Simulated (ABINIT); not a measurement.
Two runs on K2LiAlH6 (Fm-3m).

```xyz
10
Lattice="0.0000 3.8803 3.8803 3.8803 0.0000 3.8803 3.8803 3.8803 0.0000" Properties=species:S:1:pos:R:3 pbc="T T T"
K     5.8205    5.8205    5.8205
K     1.9402    1.9402    1.9402
Li    3.8803    3.8803    3.8803
Al    0.0000    0.0000    0.0000
H     1.7686    3.8803    3.8803
H     3.8803    5.9921    3.8803
H     5.9921    3.8803    3.8803
H     3.8803    1.7686    3.8803
H     3.8803    3.8803    1.7686
H     3.8803    3.8803    5.9921
```

The cell and positions are those that the Materials Project relaxed with its own functionals (PBE, PBE+U or r2SCAN), kept fixed.

The first (ABINIT, G0W0 on LDA, norm-conserving files, 2×2×2 mesh, 63 bands, screening to 87.1 eV, Godby-Needs plasmon pole) moved the gap on the mesh from 2.15 eV to 4.05 eV.

Question: What gap does the second give (ABINIT, QSGW on LDA, norm-conserving files, 2×2×2 mesh, 63 bands, screening to 87.1 eV, Godby-Needs plasmon pole, carried to self-consistency)?

4.95 eV, that is +0.90 eV from the first. Updating levels and orbitals weakens the screening, and without vertex terms the gap overshoots.

The 2×2×2 mesh is coarse for this cell, which bears on the long-range parts of exchange and screening.

In the updated screening the q = 0 part is built from Kohn-Sham bands under a rigid shift, the other q from the quasiparticle levels.

Wall times in the study that this comes from, which may hold more runs than are used here (ABINIT, LDA, K2LiAlH6, 10 atoms, cutoff 33 Ha), all on 4 MPI ranks of Arm Neoverse V1, shared host:

| run | k-mesh | bands | screening cutoff | frequencies | runs | wall time |
| --- | --- | --- | --- | --- | --- | --- |
| SCF | 6×6×6 | – | – | – | 1 | 34 s |
| states at fixed density | 2×2×2 | 69 | – | – | 1 | 19 s |
| screening | 2×2×2 | 63 | 3.2 Ha | plasmon pole | 1 | 7.8 s |
| G0W0 self-energy | 2×2×2 | 63 | 3.2 Ha | plasmon pole | 1 | 5.4 s |
| QSGW self-energy, one cycle | 2×2×2 | 63 | 3.2 Ha | plasmon pole | 8 | 19 to 20 s each |
| screening, one cycle | 2×2×2 | 63 | 3.2 Ha | plasmon pole | 14 | 4.5 to 6.9 s each |

Each time is that of one step. Some steps read the files of earlier runs, which need not all be listed here.

[Paths, hosts, dates, memory and timing lines, banners, echoed tables and standing remarks are left out of the program output.]

[Logs are printed without paths, hosts, clocks, repeated set-up lines and the standing remarks that a program may print on its own settings, such as how far it seeks lower states.]

[Runs of the session that timed out or met a known fault of the program may be left out.]

[Hosts, paths, dates, database ids (printed as entryN), source tags and the programs' standing remarks are cut or masked in the printed files.]

[G0W0 gaps are taken among the corrected bands and points alone; a level outside them can change the order at an edge.]

[Where the unnamed code stands beside ABINIT at settings called matched, ABINIT's density can come from a denser mesh and the files from another edition; pairs whose starting gaps differed by over 0.03 eV were left out, so agreement reads better than it is.]
